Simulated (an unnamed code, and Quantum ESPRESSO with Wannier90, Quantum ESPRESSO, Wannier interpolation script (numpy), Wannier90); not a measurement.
**Do two codes agree on the Hall response of Ru?**

Aim: run one cell of Ru through two programs and see how far the Hall conductivities agree.

Calculated with the unnamed code, and Quantum ESPRESSO with Wannier90; PBE, plane waves, spinors with spin–orbit coupling; Wannier interpolation.

## 1. The structure

The structure is hexagonal, space group P6_3/mmc (No. 194). The conventional cell has a = 2.706 Å, b = 2.706 Å, c = 4.282 Å, α = 90.00°, β = 90.00°, γ = 120.00°. Nearest to Ru lie 12 Ru at 2.65 to 2.71 Å.

The cell is taken from the Crystallography Open Database. 

## 2. SCF on spinors, the unnamed code

Without spin–orbit coupling the spin Hall conductivity of a non-magnetic crystal vanishes, so the run uses two-component states. It also sets the energy scale for the windows of the Wannier step. A path through the zone is solved too, as a test for the model.

input.yaml

```yaml
crystal:
  lattice:
    - [2.7058, 0.0, 0.0]
    - [-1.3529, 2.3432915376, 0.0]
    - [0.0, 0.0, 4.2819]
  atoms:
    - { symbol: Ru, position: [0.3333333333, 0.6666666667, 0.25] }
    - { symbol: Ru, position: [0.6666666667, 0.3333333333, 0.75] }
kpoints:
  mp_grid: { grid: [9, 9, 5] }
  band_path:
    path:
      - [0.0, 0.0, 0.0]
      - [0.5, 0.0, 0.0]
      - [0.3333333333, 0.3333333333, 0.0]
      - [0.0, 0.0, 0.0]
      - [0.0, 0.0, 0.5]
      - [0.5, 0.0, 0.5]
    npoints: 15
scf:
  occupations: { method: fermi_dirac, width: 0.05 }
  n_extra_bands: 22
  max_iter: 120
hamiltonian:
  xc: pbe
  pseudopotentials: { kind: nc_fr }
magnetization:
  noncollinear: true
  spin_orbit: true
basis:
  ecutwfc: 910.0
output:
  write_bands: true
  eigenvalues: true
checkpoint:
  write: ck
```

Launch:

```bash
$ dft run input.yaml --threads 2 --pin off --max-ram 6144MiB --backend cpu --events-out ev --progress --plain --runs-dir out
```

Numbers of over 12 decimals in the logs are rounded to 6 here.

Log:

```text
Warning: basis.ecutwfc = 910 eV is below the records' recommended 1142.878222 eV, and the density's cutoff is lower with it unless basis.ecutrho_ratio is high enough to keep the records' density cutoff: compare with a run at a higher cutoff
scf.n_extra_bands = 22 over 32 filled bands (N_el = 32.0): the run solves 54 bands
Engine: dft, aarch64-unknown-linux-gnu
Pseudopotentials: kind: nc_fr
[...]
k-point 0: bands = [... 28 lower, 21.9230, 21.9230, 22.2844, 22.2844, 22.4267, 22.4267, 24.8191, 24.8191, ... 18 higher]
  k-point 1: bands = [... 28 lower, 21.6664, 21.6664, 22.8331, 22.8331, 22.9206, 22.9206, 23.6994, 23.6994, ... 18 higher]
  k-point 2: bands = [... 28 lower, 21.1988, 21.1988, 21.6361, 21.6361, 23.7957, 23.7957, 23.8663, 23.8663, ... 18 higher]
  k-point 35: bands = [... 28 lower, 22.3829, 22.3829, 22.9266, 22.9266, 24.9240, 24.9240, 24.9562, 24.9562, ... 18 higher]
[key lines of the parts left out:]
SCF converged after 7 iterations
Magnetization: |M| = 0.0000 μB,  M = (+0.0000, +0.0000, +0.0000) μB
Free energy (F): -5500.826958 eV
Fermi energy:    23.816657 eV
```

The job ended after 56 s (2 threads of Arm Neoverse N1, shared host; peak memory 0.54 GiB).

Numbers from this step:

```yaml
fermi_energy: 23.82 eV
```

The run, held to time reversal, converged; its Fermi energy lies at 23.82 eV on this program's zero.

The cutoff lies under the one recommended for these potentials, to save time; total energies need not be converged at it.

## 3. Overlaps and projections

The dense sums are done on a tight-binding model made from this coarse mesh. The frozen window covers the Fermi energy, where the model has to be best; the outer window reaches high to give the trial orbitals states to project on.

Trial orbitals: Ru 5s, Ru 5p and Ru 4d (36 spinor functions). The windows are counted from the Fermi energy of the run before: outer to 43.7 eV above it, frozen to 3.0 eV.

input.yaml, the sections that differ from step 2:

```yaml
kpoints:
  mp_grid: { grid: [9, 9, 5] }
checkpoint:
  read: ck
  post_process_only: true
output:
  wannier:
    kmesh: [6, 6, 3]
    projections:
      - { species: Ru, l: s, shell: 5 }
      - { species: Ru, l: p, shell: 5 }
      - { species: Ru, l: d, shell: 4 }
    seedname: w
    disentanglement: { window: [15.58, 67.54], frozen_window: [15.58, 26.82] }
# crystal, scf, hamiltonian, magnetization, basis: as in step 2
```

Log:

```text
[...]
Ru: the file doesn't list 5p, so it is added from the neutral free atom
[...]
Crystal: 2 atoms, lattice volume = 27.149 Å³
Basis set: ecut = 910 eV, 1713 PW (Γ)
Bands: 54, of which v1, the nominal top of the filled ones, is band 32 counted from 1 (31 counted from 0)
Symmetry: 24 space group operations + 24 with time reversal
[...]
k-points: 36 of 405
[...]
--- Band table (eV; the first three rows and the last of 36) ---
  k-point 0: bands = [... 28 lower, 21.9230, 21.9230, 22.2844, 22.2844, 22.4267, 22.4267, 24.8191, 24.8191, ... 18 higher]
  k-point 1: bands = [... 28 lower, 21.6664, 21.6664, 22.8331, 22.8331, 22.9206, 22.9206, 23.6994, 23.6994, ... 18 higher]
  k-point 2: bands = [... 28 lower, 21.1988, 21.1988, 21.6361, 21.6361, 23.7957, 23.7957, 23.8663, 23.8663, ... 18 higher]
  k-point 35: bands = [... 28 lower, 22.3829, 22.3829, 22.9266, 22.9266, 24.9240, 24.9240, 24.9562, 24.9562, ... 18 higher]
[key lines of the parts left out:]
Magnetization: |M| = 0.0000 μB,  M = (+0.0000, +0.0000, +0.0000) μB
Free energy (F): -5500.826958 eV
Fermi energy:    23.816657 eV
```

Run time: 86 s. Hardware: 2 threads; peak memory 0.81 GiB; 2.8 min of CPU time.

The run warns that some states missed the solver's threshold; the test on the path below shows whether that reached the model.

The run wrote the overlaps, projections and energies for the next step.

## 4. Interpolation on dense meshes

The spin Berry curvature peaks sharply where spin–orbit coupling splits states near the Fermi energy, so the sum is repeated on finer meshes, and a temperature smooths the occupation step.

A script picks the subspace from the projections, lowers the spread by a short descent, and takes spin and orbital operators from the orthonormalised projections. Pairs of states closer than 0.02 eV are damped in the spin and orbital sums (the key broadening serves the optics alone). Meshes are rounded to multiples of the Wannier mesh, and the results are averaged over the point group, which imposes its zeros and equalities. The tops of the windows are set anew from the energies on the Wannier mesh. 

berry.in

```
seed = w
model = projections
fermi_energy = 23.81666
temperature = 300
threads = 2
electrons = 16
meshes = 24 24 12  54 54 27  78 78 39
reduce_mesh = true
outer_window = 15.58 66.16
frozen_window = 15.58 26.82
subspace_iterations = 15
spread_steps = 150
start = atomic
broadening = 0.2
bands_file = bands.tsv
path = 0 0 0  0.5 0 0  0.33333333 0.33333333 0  0 0 0  0 0 0.5  0.5 0 0.5
check_window = 1.5
```

Launch:

```bash
$ python berry.py berry.in
```

Log:

```text
Wannier interpolation of Berry-phase quantities

 bands 84, functions 36, k-points 108 (6 6 3), neighbours 8
 states in the outer window: 62 to 66; frozen: 20 to 24
 subspace: Omega_I = 29.9227 A^2 after 15 iterations; least singular value of the projections 3.11e-02; spread descent 150 steps; share on the trial orbitals 0.9870
 total spread 39.2774 A^2
   n      centre (A)                     spread (A^2)
   1    0.5859    1.9876    0.8347     1.2706
   2   -0.4888    2.0123    0.7712     1.2493
   3    0.7521    0.3662    2.9822     1.2792
   4    1.9081    0.3503    2.9473     1.2676
   5    0.1018    1.8522    1.5605     1.2096
   6   -0.1522    1.8810    1.5629     1.2150
[...]
sums are averaged over 48 operations of the point group (24 with time reversal)
 Fermi level of the model for 16 electrons at 300 K: 23.7316 eV (-85 meV from the typed one)

 bands on the path within 1.5 eV of the Fermi level: miss against the run's own, r.m.s. 21.3 meV, largest 146 meV (1086 levels)
 model ready after 63 s

 anomalous Hall conductivity at the Fermi level (S/cm)
   mesh            T = 0: yz          zx          xy    |  T: yz          zx          xy       seconds   points summed
   24   24   12          0.0         0.0         0.0  |         0.0         0.0         0.0      19.3      6912
   54   54   27          0.0         0.0         0.0  |         0.0         0.0         0.0      17.8      6480
   78   78   39          0.0         0.0         0.0  |         0.0         0.0         0.0      42.9     15876
 mesh 24 24 12: spin Hall z:xy x:yz y:zx       0.1      88.0      56.0; orbital    6930.4    8026.2    5712.7; Nernst   0.000   0.000   0.000
 mesh 54 54 27: spin Hall z:xy x:yz y:zx      51.4      66.5     127.7; orbital    6816.6    8031.2    5747.0; Nernst   0.000   0.000   0.000
 mesh 78 78 39: spin Hall z:xy x:yz y:zx      50.6      62.4     123.7; orbital    6865.7    8046.7    5709.5; Nernst   0.000   0.000   0.000
 largest part removed by the averaging on the shifted mesh 24 24 12 (noise of model and mesh): ahc 6, shc 84, ohc 146

 at the Fermi level, T = 300 K: states below 16.004, density of states 1.604 /eV a cell
[...]
plasma energies xx yy zz (eV):    8.215    8.215    9.264
[...]
spin Hall conductivity ((hbar/e) S/cm); rows current, columns field
   x         0.0        0.0        0.0
             0.0        0.0       62.4
             0.0     -123.7        0.0
   y         0.0        0.0      -62.4
             0.0        0.0        0.0
           123.7        0.0        0.0
   z         0.0       50.6        0.0
           -50.6        0.0        0.0
             0.0        0.0        0.0
 orbital (atom-centred) Hall conductivity ((hbar/e) S/cm); rows current, columns field
   x         0.0        0.0        0.0
             0.0        0.0     8046.7
             0.0    -5709.5        0.0
   y         0.0        0.0    -8046.7
             0.0        0.0        0.0
          5709.5        0.0        0.0
   z         0.0     6865.7        0.0
         -6865.7        0.0        0.0
             0.0        0.0        0.0
[...]
done after 143 s
```

It took 2.4 min on 2 threads; peak memory 0.51 GiB.

Counting electrons on the dense mesh moves the Fermi energy by -85 meV from the typed one; the mesh and smearing of the self-consistent run and the miss of the model all enter. All sums of the script use the moved value.

The model follows the run's bands within 1.5 eV of the Fermi energy to 21 meV r.m.s. and 146 meV at worst, inside the 50 and 400 meV that were set as limits.

On the meshes from coarse to fine the spin Hall component z:xy at 300 K reads 0, 51 and 51 (hbar/e) S/cm. The last step changes it by about 2 %.

T = 300 K, mesh [78, 78, 39]. The spin Hall conductivity by shift of the Fermi energy, zero at the neutral filling; values in (hbar/e) S/cm:

| shift of the Fermi energy (eV) | z:xy | x:yz | y:zx |
| --- | --- | --- | --- |
| -1.50 | -228 | -117 | -240 |
| -1.35 | -266 | -194 | -304 |
| -1.20 | -261 | -15.1 | -106 |
| -1.05 | -188 | 131 | -37.8 |
| -0.95 | -233 | 152 | 17.8 |
| -0.80 | -247 | 123 | 97.1 |
| -0.65 | -236 | 145 | 224 |
| -0.50 | -214 | 88.7 | 301 |
| -0.35 | -171 | -11.5 | 154 |
| -0.20 | -81.5 | 3.5 | 134 |
| -0.05 | 6 | 45 | 111 |
| 0.00 | 50.6 | 62.4 | 124 |
| 0.05 | 89.6 | 80.8 | 128 |
| 0.20 | 192 | 125 | 140 |
| 0.35 | 240 | 145 | 151 |
| 0.50 | 288 | 233 | 203 |
| 0.65 | 341 | 412 | 453 |
| 0.80 | 291 | 500 | 577 |
| 0.95 | 77 | 471 | 590 |
| 1.05 | 26.7 | 553 | 631 |
| 1.20 | 610 | 618 | 660 |
| 1.35 | 712 | 799 | 896 |
| 1.50 | 1020 | 1066 | 1299 |

## 5. Self-consistent run, Quantum ESPRESSO

The second program starts from the same cell.

scf.in

```
&control
  calculation = 'scf', prefix = 'w', outdir = './tmp', pseudo_dir = './pseudo'
/
&system
  ibrav = 0, nat = 2, ntyp = 1
  ecutwfc = 71
  occupations = 'smearing', smearing = 'mp', degauss = 0.009996
  nbnd = 55
  noncolin = .true., lspinorb = .true.
/
&electrons
  conv_thr = 1e-09, mixing_beta = 0.4, mixing_mode = 'local-TF', electron_maxstep = 100
/
CELL_PARAMETERS angstrom
 2.70580000 0.00000000 0.00000000
 -1.35290000 2.34329154 0.00000000
 0.00000000 0.00000000 4.28190000
ATOMIC_SPECIES
 Ru 1.0 Ru.upf
ATOMIC_POSITIONS crystal
 Ru 0.33333333 0.66666667 0.25000000
 Ru 0.66666667 0.33333333 0.75000000
K_POINTS automatic
 9 9 5 0 0 0
```

Launch:

```bash
$ OMP_NUM_THREADS=1 mpirun -n 2 pw.x -nk 2 -in scf.in > scf.out
```

Log:

```text
[excerpt: banner, timings and solver notes left out]
Program PWSCF v.7.5 starts
     bravais-lattice index     =            0
     lattice parameter (alat)  =       5.1132  a.u.
     unit-cell volume          =     183.2125 (a.u.)^3
     number of atoms/cell      =            2
     number of atomic types    =            1
     number of electrons       =        32.00
     number of Kohn-Sham states=           55
[...]
Called by electrons:
     Called by c_bands:
     Called by *egterg:
     Called by h_psi:
     General routines
     Parallel routines
=------------------------------------------------------------------------------=
   JOB DONE.
=------------------------------------------------------------------------------=
=------------------------------------------------------------------------------=
   JOB DONE.
=------------------------------------------------------------------------------=
[key lines of the parts left out:]
!    total energy              =    -404.30515826 Ry
the Fermi energy is    23.8212 ev
convergence has been achieved in   9 iterations
```

This step gave:

- Fermi energy: 23.82 eV

The run, held to time reversal, converged; its Fermi energy lies at 23.82 eV on this program's zero.

## 6. States on the Wannier mesh

This interface needs every point of a uniform mesh, without symmetry, and many empty states for the outer window.

nscf.in

```
&control
  calculation = 'nscf', prefix = 'w', outdir = './tmp', pseudo_dir = './pseudo', verbosity = 'low'
/
&system
  ibrav = 0, nat = 2, ntyp = 1
  ecutwfc = 71
  occupations = 'smearing', smearing = 'mp', degauss = 0.009996
  nbnd = 90
  noncolin = .true., lspinorb = .true.
  nosym = .true., noinv = .true.
/
&electrons
  conv_thr = 1e-09, mixing_beta = 0.4, mixing_mode = 'local-TF', electron_maxstep = 100, diago_full_acc = .true.
/
CELL_PARAMETERS angstrom
 2.70580000 0.00000000 0.00000000
 -1.35290000 2.34329154 0.00000000
 0.00000000 0.00000000 4.28190000
ATOMIC_SPECIES
 Ru 1.0 Ru.upf
ATOMIC_POSITIONS crystal
 Ru 0.33333333 0.66666667 0.25000000
 Ru 0.66666667 0.33333333 0.75000000
K_POINTS crystal
108
 0.0000000000 0.0000000000 0.0000000000 0.00925926
 0.0000000000 0.0000000000 0.3333333333 0.00925926
 0.0000000000 0.0000000000 0.6666666667 0.00925926
 ... (the rest of the uniform mesh)
```

Launch:

```bash
$ OMP_NUM_THREADS=1 mpirun -n 2 pw.x -nk 2 -in nscf.in > nscf.out
```

Log:

```text
[excerpt: banner, timings and solver notes left out]
[banner, memory and clock lines left out]
     bravais-lattice index     =            0
     lattice parameter (alat)  =       5.1132  a.u.
     unit-cell volume          =     183.2125 (a.u.)^3
     number of atoms/cell      =            2
     number of atomic types    =            1
     number of electrons       =        32.00
     number of Kohn-Sham states=           90
     kinetic-energy cutoff     =      71.0000  Ry
     charge density cutoff     =     284.0000  Ry
[...]
Dense  grid:    14857 G-vectors     FFT dimensions: (  27,  27,  45)
     The potential is recalculated from file :
     ./tmp/w.save/charge-density
     Starting wfcs are   40 randomized atomic wfcs +   50 random wfcs
     Band Structure Calculation
     End of band structure calculation
     Number of k-points >= 100: set verbosity='high' to print the bands.
     the Fermi energy is    23.6836 ev
     (compare with:    23.8212 eV, computed in scf)
     XML data file, pseudopotentials, collected wavefunctions
```

## 7. Overlaps, projections and spin matrices

Overlaps between neighbouring points give spreads and the position operator; the spin matrices serve the spin current.

pw2wan.in

```
&inputpp
  outdir = './tmp', prefix = 'w', seedname = 'w'
  write_mmn = .true., write_amn = .true., write_spn = .true., spn_formatted = .true.
/
```

Launch:

```bash
$ OMP_NUM_THREADS=1 mpirun -n 2 pw2wannier90.x -in pw2wan.in > pw2wannier90.out
```

Log:

```text
[excerpt: banner, timings and solver notes left out]
[banner, memory and clock lines left out]
     Reading nscf_save data
     ./tmp/w.save/
     IMPORTANT: XC functional enforced from input :
     Exchange-correlation= PBE
                           (   1   4   3   4   0   0   0)
     Any further DFT definition will be discarded
     Please, verify this is what you really want
     Reading collected, re-writing distributed wavefunctions
      Spin CASE ( non-collinear )
  Wannier mode is: standalone
  -----------------
  *** Reading nnkp
  -----------------
[...]
-0.000005    0.577353    0.395622  1  1  1    1.000000
[... cut ...]
  *** Compute  A projections
  Number of local k points =      108
  AMN calculated
  ---------------
  *** Compute  M
  ---------------
  Number of local k points =      108
  MMN calculated
  ------------------
  *** Compute  Spin
  ------------------
  Number of local k points =      108
  SPIN calculated
  *** Orbital terms are not computed
  *** SHC terms are not computed
  ----------------
  *** Write bands
  ----------------
  *** Plot info is not printed
  *** Parity info is not printed
  ------------
  *** Stop pp
  ------------
     Internal routines:
     Internal routines:
```

## 8. Wannier90

Wannier90 first disentangles the subspace, then fixes the gauge.

w.win

```
num_wann = 36
num_bands = 74
exclude_bands = 1-16
dis_win_max = 68.82
dis_froz_max = 26.82
dis_num_iter = 200
dis_conv_tol = 1e-7
dis_mix_ratio = 0.8
num_iter = 200
conv_tol = 1e-6
conv_window = 4
num_print_cycles = 50
guiding_centres = true
spinors = true
spn_formatted = true
write_u_matrices = true
begin projections
f=0.333333,0.666667,0.250000:s;p;d
f=0.666667,0.333333,0.750000:s;p;d
end projections
begin unit_cell_cart
ang
 2.70580000 0.00000000 0.00000000
 -1.35290000 2.34329154 0.00000000
 0.00000000 0.00000000 4.28190000
end unit_cell_cart
begin atoms_frac
Ru 0.33333333 0.66666667 0.25000000
Ru 0.66666667 0.33333333 0.75000000
end atoms_frac
mp_grid = 6 6 3
begin kpoints
 0.0000000000 0.0000000000 0.0000000000
 0.0000000000 0.0000000000 0.3333333333
 0.0000000000 0.0000000000 0.6666666667
 ... (the rest of the uniform mesh)
end kpoints
```

Launch:

```bash
$ OMP_NUM_THREADS=1 mpirun -n 2 wannier90.x w > wannier90.out
```

Log:

```text
[excerpt: banners, tables of k-points and intermediate centres left out]
                                    SYSTEM
                                    ------
                              Lattice Vectors (Ang)
                    a_1     2.705800   0.000000   0.000000
                    a_2    -1.352900   2.343292   0.000000
                    a_3     0.000000   0.000000   4.281900
                   Unit Cell Volume:      27.14929  (Ang^3)
                        Reciprocal-Space Vectors (Ang^-1)
                    b_1     2.322117   1.340675  -0.000000
[...]
 All done: wannier90 exiting
```

Wannier90's subspace iteration was stopped at its cap, which is common practice; the check of the interpolation is the first test of the model.

Read from the output:

| Quantity | Value |
| --- | --- |
| gauge-invariant spread | 28.63 Å² |
| diagonal spread | 0.02204 Å² |
| off-diagonal spread | 8.007 Å² |
| total spread | 36.66 Å² |

Interpolated by postw90 (geninterp) along a path through the zone, the model misses the run's bands near the Fermi energy by 14 meV r.m.s. (77 meV at most).

(Part 1 of 2 ends here.)

[Logs and program files are shortened in this print: banners, set-up blocks, solver, clock and traceback lines can be left out without a mark of their own.]

[Logs are printed without paths, hosts, clocks, repeated set-up lines and the standing remarks that a program may print on its own settings, such as how far it seeks lower states.]

[Hosts, paths, dates, database ids (printed as entryN), source tags and the programs' standing remarks are cut or masked in the printed files.]

[Where a cell is said to come from a database of computed structures, the database is the Materials Project.]

[Lattice constants of own cells that a recipe calls measured were typed without a cited source.]
